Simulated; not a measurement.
## F_i (6-fold void) (0) in a 54-atom cell of K2TiF6 (P-3m1)

One charge state (0) of a self-interstitial in K2TiF6 (P-3m1), run in a cell of 54 host atoms with 1 F put in.

Method: plane-wave PAW DFT, PBEsol; relaxation and single points of a defect supercell.

This is a report of a sequence of runs, with most program output left out.

### 1. The structure

The cell holds 55 atoms: 12 K, 6 Ti and 37 F. Cell: a = 9.892 Å, b = 9.892 Å, c = 9.271 Å, α = 90.0°, β = 90.0°, γ = 120.0°. It derives from K2TiF6 (space group P-3m1). Nearest the centre at fractional (0.000, 1.000, 0.250): F55 at 0.00 Å, F25 at 2.01 Å, F18 at 2.01 Å, F19 at 2.01 Å, F24 at 2.01 Å, F13 at 2.01 Å, F10 at 2.01 Å, Ti7 at 2.32 Å.

Structure file:

```xyz
55
Lattice="8.5671 4.9462 0.0000 -8.5671 4.9462 0.0000 0.0000 0.0000 9.2708" Properties=species:S:1:pos:R:3 pbc="T T T"
K    -5.7114    3.2975    3.2439
K     0.0000    3.2975    3.2439
K     5.7114    3.2975    3.2439
K    -2.8557    1.6487    1.3915
K     2.8557    1.6487    1.3915
K     0.0000    6.5950    1.3915
Ti    0.0000    0.0000    0.0000
Ti   -2.8557    4.9462    0.0000
Ti    2.8557    4.9462    0.0000
F     1.3456    0.7769    3.5904
F    -1.5101    5.7231    3.5904
F     4.2013    5.7231    3.5904
F    -1.3456    0.7769    3.5904
F    -4.2013    5.7231    3.5904
F     1.5101    5.7231    3.5904
F    -2.8557    3.3924    3.5904
F     2.8557    3.3924    3.5904
F     0.0000    8.3386    3.5904
F     0.0000    1.5538    1.0450
F    -2.8557    6.5000    1.0450
F     2.8557    6.5000    1.0450
F    -4.2013    4.1693    1.0450
F     1.5101    4.1693    1.0450
F     7.2215    4.1693    1.0450
F    -7.2215    4.1693    1.0450
F    -1.5101    4.1693    1.0450
F     4.2013    4.1693    1.0450
K    -5.7114    3.2975    7.8793
K     0.0000    3.2975    7.8793
K     5.7114    3.2975    7.8793
K    -2.8557    1.6487    6.0269
K     2.8557    1.6487    6.0269
K     0.0000    6.5950    6.0269
Ti    0.0000    0.0000    4.6354
Ti   -2.8557    4.9462    4.6354
Ti    2.8557    4.9462    4.6354
F     1.3456    0.7769    8.2258
F    -1.5101    5.7231    8.2258
F     4.2013    5.7231    8.2258
F    -1.3456    0.7769    8.2258
F    -4.2013    5.7231    8.2258
F     1.5101    5.7231    8.2258
F    -2.8557    3.3924    8.2258
F     2.8557    3.3924    8.2258
F     0.0000    8.3386    8.2258
F     0.0000    1.5538    5.6804
F    -2.8557    6.5000    5.6804
F     2.8557    6.5000    5.6804
F    -4.2013    4.1693    5.6804
F     1.5101    4.1693    5.6804
F     7.2215    4.1693    5.6804
F    -7.2215    4.1693    5.6804
F    -1.5101    4.1693    5.6804
F     4.2013    4.1693    5.6804
F    -8.5671    4.9462    2.3177
```

Known beforehand: the electronic dielectric constant, (2.35, 2.35, 2.30), and the static one, (9.46, 9.46, 10.69), from a response run on this crystal (DFPT, PBEsol) at that run's own cell.

The cell's shortest repeat is 9.3 Å.

Spin is on, and the cell's moment is fixed at 1 μB.

### 2. Relaxing the atoms, PBEsol

Random displacements of about 0.05 Å break the site symmetry at the start, so that the relaxation can reach a distorted minimum if there is one. Forces are taken at one point at (¼, ¼, ¼). The electron count is odd, so at least one spin is unpaired; this run locks the moment at 1 μB.

Input file q0_M1.relax/input.yaml:

```yaml
crystal:
  lattice:
    - [8.56710139, 4.94621829, 0.0]
    - [-8.56710139, 4.94621829, 0.0]
    - [0.0, 0.0, 4.63539788]
  atoms:
    - { symbol: K, position: [0.0, 0.66666667, 0.69981213] }
    - { symbol: K, position: [0.33333333, 0.33333333, 0.69981213] }
    - { symbol: K, position: [0.66666667, 0.0, 0.69981213] }
    - { symbol: K, position: [0.0, 0.33333333, 0.30018787] }
    - { symbol: K, position: [0.33333333, 0.0, 0.30018787] }
    - { symbol: K, position: [0.66666667, 0.66666667, 0.30018787] }
    - { symbol: Ti, position: [0.0, 0.0, 0.0] }
    - { symbol: Ti, position: [0.33333333, 0.66666667, 0.0] }
[... 15 atom lines left out ...]
    - { symbol: F, position: [0.84292877, 0.0, 0.22544587] }
    - { symbol: F, position: [0.0, 0.84292877, 0.22544587] }
    - { symbol: F, position: [0.33333333, 0.50959543, 0.22544587] }
    - { symbol: F, position: [0.66666667, 0.1762621, 0.22544587] }
  supercell: [1, 1, 2]
  defects: [{ interstitial: { symbol: F, position: [0.0, 1.0, 0.25] } }]
basis:
  ecutwfc: 420
  xc_grid: 2
hamiltonian:
  xc: pbesol
kpoints:
  mp_grid: { grid: [1, 1, 1], shift: [0.25, 0.25, 0.25] }
magnetization:
  spin_polarized: true
  initial_magnetization: 1
  spin_locking: { lock_magnetization: hard }
scf:
  occupations: { method: fixed }
  max_iter: 100
output:
  forces: true
  charged_corrections: { epsilon: [2.35, 2.35, 2.3], static_epsilon: [9.46, 9.46, 10.69] }
relax:
  f_tol: 0.02
  max_steps: 80
  random_displacement: { amplitude: 0.05, seed: 2127 }
checkpoint:
  write: "../q0_M1.relax.run"
  compress: false
  write_wavefunctions: true
  write_every: 100000
```

Launch:

```
> dft run input.yaml --threads 4 --pin off --max-ram 7536MiB --backend cpu --events-out ev --progress --plain --runs-dir out
```

Wall time 8.8 min (4 threads of Arm Neoverse V1, shared host); peak memory 2.5 GiB; 34 min of CPU time.

Step by step (22 of 23):

| step | energy less that of the first step (eV) | largest force component (eV/Å) |
| --- | --- | --- |
| 1 | 0.0000 | 2.4842 |
| 2 | -1.7210 | 0.8844 |
| 3 | -2.2222 | 0.4952 |
| 4 | -2.3828 | 0.3257 |
| 5 | -2.4316 | 0.3257 |
| 6 | -2.5299 | 0.4630 |
| 7 | -2.6193 | 0.3206 |
| 8 | -2.6747 | 0.3557 |
| 9 | -2.7805 | 0.3947 |
| 10 | -2.8867 | 0.1465 |
| 11 | -2.9881 | 0.2039 |
| 13 | -3.0521 | 0.7340 |
| 14 | -3.0941 | 0.0975 |
| 15 | -3.1194 | 0.0997 |
| 16 | -3.1320 | 0.1918 |
| 17 | -3.1393 | 0.1371 |
| 18 | -3.1444 | 0.0977 |
| 19 | -3.1471 | 0.0080 |
| 20 | -3.1471 | 0.0081 |
| 21 | -3.1473 | 0.0256 |
| 22 | -3.1474 | 0.0133 |
| 23 | -3.1474 | 0.0133 |

The atoms that moved most (Å, from the sites as typed, ahead of the random displacement, the mean shift of all atoms taken out):

| atom | dx | dy | dz | length |
| --- | --- | --- | --- | --- |
| F55 | -0.466 | -1.251 | 0.815 | 1.564 |
| F18 | 0.972 | -0.156 | 0.987 | 1.394 |
| F52 | -0.020 | 0.535 | 0.358 | 0.644 |
| K1 | 0.160 | 0.005 | -0.190 | 0.249 |
| F24 | -0.135 | 0.046 | -0.202 | 0.247 |
| K33 | -0.081 | -0.132 | 0.111 | 0.191 |
| F37 | 0.029 | 0.136 | 0.110 | 0.178 |
| F46 | -0.071 | 0.083 | -0.136 | 0.175 |

The largest force component ends at 0.0133 eV/Å, within the tolerance of 0.02 eV/Å. The energy fell by 3.15 eV, counted from the randomly displaced start.

Neighbours of F55 at the end:

| atom | distance (Å) |
| --- | --- |
| Ti34 | 1.980 |
| F18 | 2.090 |
| F13 | 2.389 |
| F24 | 2.558 |
| K3 | 2.573 |
| F51 | 2.669 |
| F10 | 2.720 |
| K6 | 2.739 |
| F25 | 2.794 |

### 3. Single point

The relaxed structure is kept and the sampling changed to a 2×2×2 shifted mesh. This run also reports how far each state near the gap is spread, and the spin density at the nuclei.

The sampling is now a 2×2×2 shifted mesh.

Input file q0_M1.point/input.yaml:

```yaml
crystal:
  checkpoint: "../q0_M1.relax.run"
  host: checkpoint
basis:
  ecutwfc: 420
  xc_grid: 2
hamiltonian:
  xc: pbesol
kpoints:
  mp_grid: { grid: [2, 2, 2], shift: [0.5, 0.5, 0.5] }
magnetization:
  spin_polarized: true
  initial_magnetization: 1
  spin_locking: { lock_magnetization: hard }
scf:
  occupations: { method: fermi_dirac, width: 0.01 }
  max_iter: 100
output:
  forces: true
  eigenvalues: true
  charged_corrections:
    epsilon: [2.35, 2.35, 2.3]
    static_epsilon: [9.46, 9.46, 10.69]
    defect_position: [0.0, 1.0, 0.25]
  eigenstates: { localisation: true }
  populations: true
  efg: {}
checkpoint:
  read: "../q0_M1.relax.run"
  write: "../q0_M1.point.run"
  compress: false
  write_wavefunctions: false
  write_every: 100000
```

Wall time 2 min (4 threads); peak memory 4.3 GiB; 7.9 min of CPU time.

Under PBEsol at a 2×2×2 shifted mesh the largest force component on this structure is 0.01 eV/Å.

From eigenstates.tsv, first k-point; energies on the run's zero. The participation number counts the atoms that a state is spread over, of 55; bands count from 0.

| spin | band | energy (eV) | occupation | participation | largest share on | share |
| --- | --- | --- | --- | --- | --- | --- |
| down | 213 | 1.629 | 1.00 | 29.4 | F26 | 0.07 |
| down | 214 | 1.658 | 1.00 | 28.5 | F48 | 0.06 |
| down | 215 | 1.671 | 1.00 | 26.8 | F15 | 0.06 |
| down | 216 | 1.696 | 1.00 | 14.0 | F25 | 0.13 |
| down | 217 | 1.851 | 1.00 | 4.5 | F13 | 0.33 |
| down | 218 | 1.942 | 1.00 | 6.2 | F52 | 0.27 |
| down | 219 | 2.854 | 0.00 | 3.9 | F18 | 0.35 |
| down | 220 | 6.707 | 0.00 | 3.0 | Ti34 | 0.56 |
| down | 221 | 6.714 | 0.00 | 4.7 | Ti34 | 0.42 |
| down | 222 | 6.720 | 0.00 | 5.4 | Ti8 | 0.35 |
| down | 223 | 6.725 | 0.00 | 5.4 | Ti8 | 0.35 |
| up | 214 | 1.627 | 1.00 | 25.6 | F49 | 0.08 |
| up | 215 | 1.644 | 1.00 | 23.3 | F24 | 0.10 |
| up | 216 | 1.658 | 1.00 | 29.3 | F37 | 0.08 |
| up | 217 | 1.673 | 1.00 | 25.4 | F45 | 0.07 |
| up | 218 | 1.705 | 1.00 | 15.4 | F13 | 0.11 |
| up | 219 | 2.000 | 1.00 | 6.1 | F46 | 0.21 |
| up | 220 | 6.711 | 0.00 | 3.4 | Ti34 | 0.52 |
| up | 221 | 6.717 | 0.00 | 6.2 | Ti34 | 0.34 |
| up | 222 | 6.720 | 0.00 | 6.1 | Ti8 | 0.32 |
| up | 223 | 6.725 | 0.00 | 6.2 | Ti8 | 0.32 |
| up | 224 | 6.740 | 0.00 | 5.6 | Ti9 | 0.29 |

Under PBEsol at the first k-point of a 2×2×2 shifted mesh, the highest filled state is spin up, spread over 6 of 55 atoms, and the lowest empty one, 0.85 eV above it, is spin down, spread over 4 of 55 atoms.

Löwdin populations of the atoms near the centre, and their excess over far atoms of the same element, which can also hold differences between inequivalent host sites (the log counts sites from 0):

| atom | distance from the centre (Å) | electrons | excess |
| --- | --- | --- | --- |
| F55 | 1.57 | 7.385 | -0.109 |
| F19 | 1.96 | 7.497 | 0.003 |
| F10 | 1.97 | 7.479 | -0.015 |
| F25 | 2.00 | 7.492 | -0.002 |
| F13 | 2.11 | 7.476 | -0.018 |
| F24 | 2.21 | 7.485 | -0.009 |
| Ti34 | 2.28 | 10.449 | -0.010 |
| Ti7 | 2.36 | 10.458 | -0.001 |

The largest moments in the atoms' spheres: F18 0.35, F55 0.26, F52 0.25, F13 0.05, F46 0.04, F24 0.01 μB.

Contact couplings A = (2/3) μ0 ge μB gN μN ρs / (2S h), for each element's most abundant magnetic isotope:

| atom | isotope | distance from the centre (Å) | contact spin density (e/Å³) | A (MHz) |
| --- | --- | --- | --- | --- |
| F55 | 19F | 1.57 | 0.0997 | 62.1 |
| F52 | 19F | 3.96 | 0.0959 | 59.8 |
| F18 | 19F | 3.00 | 0.0633 | 39.4 |
| F24 | 19F | 2.21 | 0.0186 | 11.6 |
| F37 | 19F | 3.64 | 0.0166 | 10.3 |
| F13 | 19F | 2.11 | 0.00796 | 5.0 |
| F46 | 19F | 3.62 | 0.00680 | 4.2 |
| Ti34 | 47Ti | 2.28 | -0.102 | 3.8 |
| F51 | 19F | 3.66 | -0.00564 | -3.5 |
| F10 | 19F | 1.97 | -0.00561 | -3.5 |

### 4. One more run at this charge

The same structure is run with another model, to see what that does to the forces and levels; the change is named below.

Input file q0_M1.try0/input.yaml:

```yaml
crystal:
  lattice:
    - [8.56710139, 4.94621829, 0.0]
    - [-8.56710139, 4.94621829, 0.0]
    - [0.0, 0.0, 9.27079575]
  atoms:
    - { symbol: K, position: [0.00959478, 0.65718216, 0.32973316] }
    - { symbol: K, position: [0.33315491, 0.33440222, 0.34781638] }
[... 1 atom line left out ...]
    - { symbol: K, position: [-0.00022837, 0.33071805, 0.1457008] }
    - { symbol: K, position: [0.33261078, 0.00352427, 0.14616581] }
[... 1 atom line left out ...]
    - { symbol: Ti, position: [0.00176334, 0.00338972, -0.00462448] }
[... 2 atom lines left out ...]
    - { symbol: F, position: [0.15191681, -0.00769679, 0.38302821] }
[... 2 atom lines left out ...]
    - { symbol: F, position: [0.01026909, 0.17039212, 0.39362194] }
[... 4 atom lines left out ...]
    - { symbol: F, position: [0.88368654, 0.76987265, 0.49408837] }
    - { symbol: F, position: [0.14811262, 0.1595623, 0.11685568] }
[... 4 atom lines left out ...]
    - { symbol: F, position: [0.83950612, 0.01191732, 0.09120788] }
    - { symbol: F, position: [-0.00426734, 0.84459647, 0.10944248] }
[... 8 atom lines left out ...]
    - { symbol: Ti, position: [0.00011412, -0.00043328, 0.49569347] }
[... 20 atom lines left out ...]
    - { symbol: F, position: [-0.15391228, -0.09983673, 0.33824096] }
  host:
    repeats: [1, 1, 2]
    atoms:
      - { symbol: K, position: [0.0, 0.66666667, 0.69981213] }
      - { symbol: K, position: [0.33333333, 0.33333333, 0.69981213] }
      # ... 25 more atoms of the perfect host
basis:
  ecutwfc: 420
  xc_grid: 2
hamiltonian:
  xc: pbesol
  hubbard: { sites: [{ species: Ti, l: d, u_eff: 3.0 }], double_counting: fll }
kpoints:
  mp_grid: { grid: [1, 1, 1], shift: [0.25, 0.25, 0.25] }
magnetization:
  spin_polarized: true
  initial_magnetization: 1
  spin_locking: { lock_magnetization: hard }
scf:
  occupations: { method: fixed }
  convergence: { dr2_threshold: 1.0e-06 }
  n_extra_bands: 16
  max_iter: 100
output:
  forces: true
  eigenvalues: true
  charged_corrections:
    epsilon: [2.35, 2.35, 2.3]
    static_epsilon: [9.46, 9.46, 10.69]
    defect_position: [0.0, 1.0, 0.25]
```

Wall time 46 s (4 threads); peak memory 2.2 GiB; 3 min of CPU time.

The change under test: scf.convergence.dr2_threshold = 1e-06, scf.n_extra_bands = 16 and hamiltonian.hubbard. Keys that steer the run, such as step limits, occupations and the start, can differ too, as the input shows.

With another functional, other potentials or another cell content the total energies don't compare. The largest force component is 0.120 eV/Å, against 0.013 at the end of the first run.

From the caveats of place-levels on the PBEsol run of this state at a 2×2×2 shifted mesh, each cut to its opening words:

- charge 0 (1 μB): its alignment with the host at atomic sites is doubtful: a part of the defect, F at [0.8837, 0.7699, 0.4941], stands 3.00 Å off the defect's place or the [...]
- charge 0 (1 μB): its alignment with the host at atomic sites is doubtful: the cell is too small to show whether the defect's potential has decayed: take a larger one
- charge 0 (1 μB): its displacements don't fall off away from the defect: farther atoms stand 0.031 Å off the host's places
- charge 0 (1 μB): flagged: stability check not made

### 5. Summary of results

```json
{
 "charge": "0",
 "total moment": "1.00 μB, locked in the input",
 "energy gained in the first finished relaxation of this state as set up": "3.15 eV, from the start as set up",
 "largest displacement from the places given at the start": "1.56 Å",
 "neighbours of F55": "Ti 1.98, F 2.09, F 2.39, F 2.56, K 2.57, F 2.67, F 2.72 Å",
 "highest filled state at the first k-point": "spin up, spread over 6 of 55 atoms",
 "lowest empty state at the first k-point": "0.85 eV above it, spin down, spread over 4 of 55 atoms",
 "largest moment in an atom's sphere": "0.35 μB on F18",
 "largest contact hyperfine coupling": "62 MHz (19F, F55)"
}
```

What this shows: At charge 0 the cell relaxes by 3.15 eV from its start (a figure that depends in part on that start) in its first finished relaxation; after the last one (PBEsol) atoms stand up to 1.56 Å from the places given at the start; at the first k-point the highest filled state is spread over 6 of 55 atoms and the lowest empty one lies 0.85 eV above it. place-levels (PBEsol) holds charge 0 at 1 μB, and puts (+1/0) at 0.75 eV and (0/−1) at 1.66 eV above the valence top, with a gap of 5.01 eV. The energy fell by 3.147 eV from the randomly displaced start; against the sites as typed, F55 ends farthest off, by 1.56 Å, once the mean shift is taken out. F55 ends 1.57 Å from where it was put, so the defect's name tells the start alone. Limits: PBEsol makes the gap too small and tends to spread out bound carriers.

[Logs are printed without paths, hosts, clocks, repeated set-up lines and the standing remarks that a program may print on its own settings, such as how far it seeks lower states.]

[Hosts, paths, dates, database ids (printed as entryN), source tags and the programs' standing remarks are cut or masked in the printed files.]

[A defect's name tells the site on which it was built; relaxed atoms can leave that site.]

[For some hosts the program warned that the k-mesh of the response run may be too coarse for force constants and the static dielectric constant; such warnings are not shown here.]
